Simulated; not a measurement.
# SrTiO3 (I4/mcm): a band-gap study from PBE to G0W0 at the band limit, part 3 of 3

The study climbs from cheap functionals to G0W0 on SrTiO3 (I4/mcm) and then asks what each convergence step is worth.

Density functionals, hybrids, G0W0, plane waves, PAW. Known limits of the many-body steps: not at the basis limit; no spin-orbit coupling.

So far. Step 9 (G0W0, 4×4×4 mesh, 1991 empty bands, screening to 380 …): Against the run with 4×4×4 mesh, 1192 empty bands, screening to 270 eV, hard PAW files, the gap moves by +0.03 eV. Step 10 (G0W0@PBE, 6×6×6 mesh, 310 empty bands, screening to 110 …): Against the run with 4×4×4 mesh, 310 empty bands, screening to 110 eV, hard PAW files, the gap moves by +0.004 eV.

In doubt: masses and optical values from hybrid runs of this build are listed as unsure (steps 11, 12), which bears on the screening that GW takes from such a start; the elements are of a kind flagged for part-filled d or f shells, though by formal charges that shell is empty here, so the flag may not apply.

## 11. G0W0@HSE06, 4×4×4 mesh, 704 empty bands, screening to 190 eV, hard PAW files

One-shot GW remembers its start. Another functional's orbitals and levels show by how much. Bands and cutoff differ from the step before, so it is read against an earlier run that matches them.

This step: G0W0 on HSE06, plane waves, PAW.

input.yaml

```yaml
crystal:
  lattice:
    - [-2.7555, 2.7555, 3.898]
    - [2.7555, -2.7555, 3.898]
    - [2.7555, 2.7555, -3.898]
  atoms:
    - { symbol: Sr, position: [0.75, 0.25, 0.5] }
    - { symbol: Sr, position: [0.25, 0.75, 0.5] }
    - { symbol: Ti, position: [0.0, 0.0, 0.0] }
    - { symbol: Ti, position: [0.5, 0.5, 0.0] }
    - { symbol: O, position: [0.25, 0.25, 0.0] }
    - { symbol: O, position: [0.75, 0.75, 0.0] }
    - { symbol: O, position: [0.7451, 0.2451, 0.9902] }
    - { symbol: O, position: [0.2451, 0.2549, 0.5] }
    - { symbol: O, position: [0.2549, 0.7549, 0.0098] }
    - { symbol: O, position: [0.7549, 0.7451, 0.5] }
kpoints:
  mp_grid: { grid: [4, 4, 4] }
hamiltonian:
  xc: hse06
  pseudopotentials: { kind: paw, source: dft }
scf:
  occupations: { method: fixed }
gw:
  n_empty_bands: 704
  ecut_chi: 190.0
  qp_bands: [v3, c3]
  qp_kpoints: band_edges
  screening: { model: contour_deformation }
```

Run with:

```sh
$ dft run input.yaml --threads 4 --pin off --max-ram 138240MiB --backend cuda --events-out ev --progress --plain --runs-dir out --devices 1 --max-vram 26GiB
```

Numbers of over 12 decimals in the logs are rounded to 6 here.

What it wrote:

```text
GPUs: using 1 of 1 available (devices: 1).
[...]
GPU FFT provider: cuFFT
GPU libraries: cuBLAS 13.8.2, cuFFT 12.4.0, cuSOLVER 12.3.4
Crystal: 10 atoms, lattice volume = 118.387 Å³
Basis set: ecut = 930 eV, 7631 PW (Γ)
Bands: 50, of which v1, the nominal top of the filled ones, is band 40 counted from 1 (39 counted from 0)
Symmetry: 16 space group operations
[...]
k-points: 13 of 64
[...]
1    38      8.4004   -26.1652     3.8433   -22.3236  0.7690     8.4021     8.4021  root
     1    39      8.4005   -26.1662     3.8432   -22.3248  0.7690     8.4023     8.4023  root
[...]
12    40      8.9473   -25.9910     4.0486   -21.9663  0.7625     8.9711     8.9711  root
    12    41     12.5758   -12.3419    -6.3473   -19.1960  0.7750    13.0856    13.0825  root
    12    42     14.5060   -14.2301    -6.7391   -21.4757  0.7408    15.0167    15.0124  root
    12    43     14.5060   -14.2301    -6.7391   -21.4757  0.7408    15.0167    15.0124  root
[key lines of the parts left out:]
Free energy (F): -15513.660808 eV
Fermi energy:    9.033319 eV
```

The job ended after 2.9 min (1 × NVIDIA H100 80GB HBM3 (shared by 3 runs) with 4 threads of AMD EPYC 7R13 (Zen 3), shared host; peak memory 4.4 GiB; 5.3 min of CPU time).

This step gave:

| Item | Value |
| --- | --- |
| bands summed | 744 |
| RPA ε∞ on this mesh (eigenvalues) | 4.411, 4.411, 4.411 |
| plane waves in the screening matrix | 725 |
| G0W0 gap on the mesh | 3.820 eV |
| k of the valence top | 0, 0, 0 |
| k of the conduction bottom | 0, 0, 0 |
| starting gap on the mesh | 3.354 eV |
| least direct G0W0 gap on the computed points | 3.820 eV |

Against the run with 4×4×4 mesh, 704 empty bands, screening to 190 eV, hard PAW files on PBE, the gap moves by +0.33 eV, while the start moved by +1.46 eV.

## 12. G0W0@PBE0, 4×4×4 mesh, 704 empty bands, screening to 190 eV, hard PAW files

This step: G0W0 on PBE0, plane waves, PAW.

Edit input.yaml of step 11 so:

```diff
@@ -19,3 +19,3 @@
 hamiltonian:
-  xc: hse06
+  xc: pbe0
   pseudopotentials: { kind: paw, source: dft }
```

What it wrote:

```text
GPUs: using 1 of 1 available (devices: 1).
[...]
GPU FFT provider: cuFFT
GPU libraries: cuBLAS 13.8.2, cuFFT 12.4.0, cuSOLVER 12.3.4
Crystal: 10 atoms, lattice volume = 118.387 Å³
Basis set: ecut = 930 eV, 7631 PW (Γ)
Bands: 50, of which v1, the nominal top of the filled ones, is band 40 counted from 1 (39 counted from 0)
Symmetry: 16 space group operations
[...]
k-points: 13 of 64
[...]
1    38      8.0190   -26.1779     3.7103   -22.7163  0.7823     8.2671     8.2677  root
     1    39      8.0192   -26.1789     3.7103   -22.7174  0.7823     8.2673     8.2679  root
[...]
12    40      8.5485   -25.9967     3.9039   -22.3775  0.7762     8.8324     8.8332  root
    12    41     12.9297   -12.3258    -6.1973   -18.8073  0.7880    13.2146    13.2138  root
    12    42     14.8905   -14.2188    -6.5590   -21.0651  0.7570    15.1788    15.1777  root
    12    43     14.8905   -14.2188    -6.5590   -21.0651  0.7570    15.1788    15.1777  root
[key lines of the parts left out:]
Free energy (F): -15514.316332 eV
Fermi energy:    8.639306 eV
```

Elapsed: 3.4 min, on 1 × NVIDIA H100 80GB HBM3 (shared by 3 runs) with 4 threads; peak memory 4.3 GiB.

Numbers from this step:

```yaml
bands_summed: 744
rpa_eps_infinity_on_this_mesh_eigenvalues: 4.108, 4.108, 4.108
plane_waves_in_the_screening_matrix: 725
g0w0_gap_on_the_mesh: 4.083 eV
k_of_the_valence_top: 0, 0, 0
k_of_the_conduction_bottom: 0, 0, 0
starting_gap_on_the_mesh: 4.099 eV
least_direct_g0w0_gap_on_the_computed_points: 4.083 eV
```

Against the run with 4×4×4 mesh, 704 empty bands, screening to 190 eV, hard PAW files on HSE06, the gap moves by +0.26 eV, while the start moved by +0.75 eV.

## 13. The ladder

Times are wall times on 1 × NVIDIA H100 80GB HBM3 (shared by 3 runs) with 4 threads of AMD EPYC 7R13 (Zen 3), shared host, good to a factor of about two. G0W0 rows are gaps on the mesh, lowered by the amount that the mesh misses the start's edges, a rough step that assumes the same correction there.

```csv
level,gap (eV),least direct gap (eV),time
PBE,1.91,1.91,7.3 s
PBE+SOC,1.89,1.89,8.7 s
HSE06,3.36,3.36,20 s
HSE06+SOC,3.35,3.35,82 s
"G0W0@PBE (310 empty bands, hard PAW)",3.44,-,34 s
"G0W0@PBE (704 empty bands, hard PAW)",3.49,-,69 s
"G0W0@PBE (1192 empty bands, hard PAW)",3.53,-,2 min
"G0W0@PBE (1991 empty bands, hard PAW)",3.56,-,4.5 min
"G0W0@PBE (310 empty bands, 6×6×6, hard PAW)",3.45,-,4.1 min
"G0W0@HSE06 (704 empty bands, hard PAW)",3.82,-,2.9 min
"G0W0@PBE0 (704 empty bands, hard PAW)",4.08,-,3.4 min
```

## 14. Adding up the best estimate

```csv
term,eV,running total (eV)
"G0W0 on the mesh, top rung",3.559,3.559
"to the limit, by a line in one over the bands through the two top rungs",+0.046,3.605
shift on 6×6×6 less that on 4×4×4,+0.002,3.606
"spin-orbit change, from PBE",−0.016,3.591
```

Changes that are not added in, each against a run with equal bands and cutoff:

```csv
change,eV
start HSE06,+0.33
start PBE0,+0.59
```

## 15. Results

```json
{
 "PBE gap": "1.91 eV, direct",
 "HSE06": "3.36 eV",
 "G0W0, top rung on the mesh": "3.56 eV",
 "best estimate, G0W0@PBE with spin-orbit change": "3.59 eV",
 "GW settings of the top rung": "4×4×4 mesh, 1991 empty bands, screening to 380 eV, hard PAW files",
 "known limits": "one-shot GW, static lattice"
}
```

In words: The best estimate for G0W0@PBE is 3.59 eV, direct on the mesh, against 1.89 eV at the start (both with spin-orbit coupling). The pair of rungs below gives a limit −0.01 eV away. Of the changes left open the largest, +0.59 eV, comes from starting at PBE0. Among the functionals HSE06 comes nearest: −0.24 eV from the estimate without its spin-orbit term (3.61 eV). All runs took 21 min, 90 % of it in G0W0.

[Paths, hosts, dates, memory and timing lines, banners, echoed tables and standing remarks are left out of the program output.]

[Logs are printed without paths, hosts, clocks, repeated set-up lines and the standing remarks that a program may print on its own settings, such as how far it seeks lower states.]

[Runs of the session that timed out or met a known fault of the program may be left out.]

[Cells called generated may have been cut or substituted from an entry of the Crystallography Open Database or the Materials Project.]

[Hosts, paths, dates, database ids (printed as entryN), source tags and the programs' standing remarks are cut or masked in the printed files.]
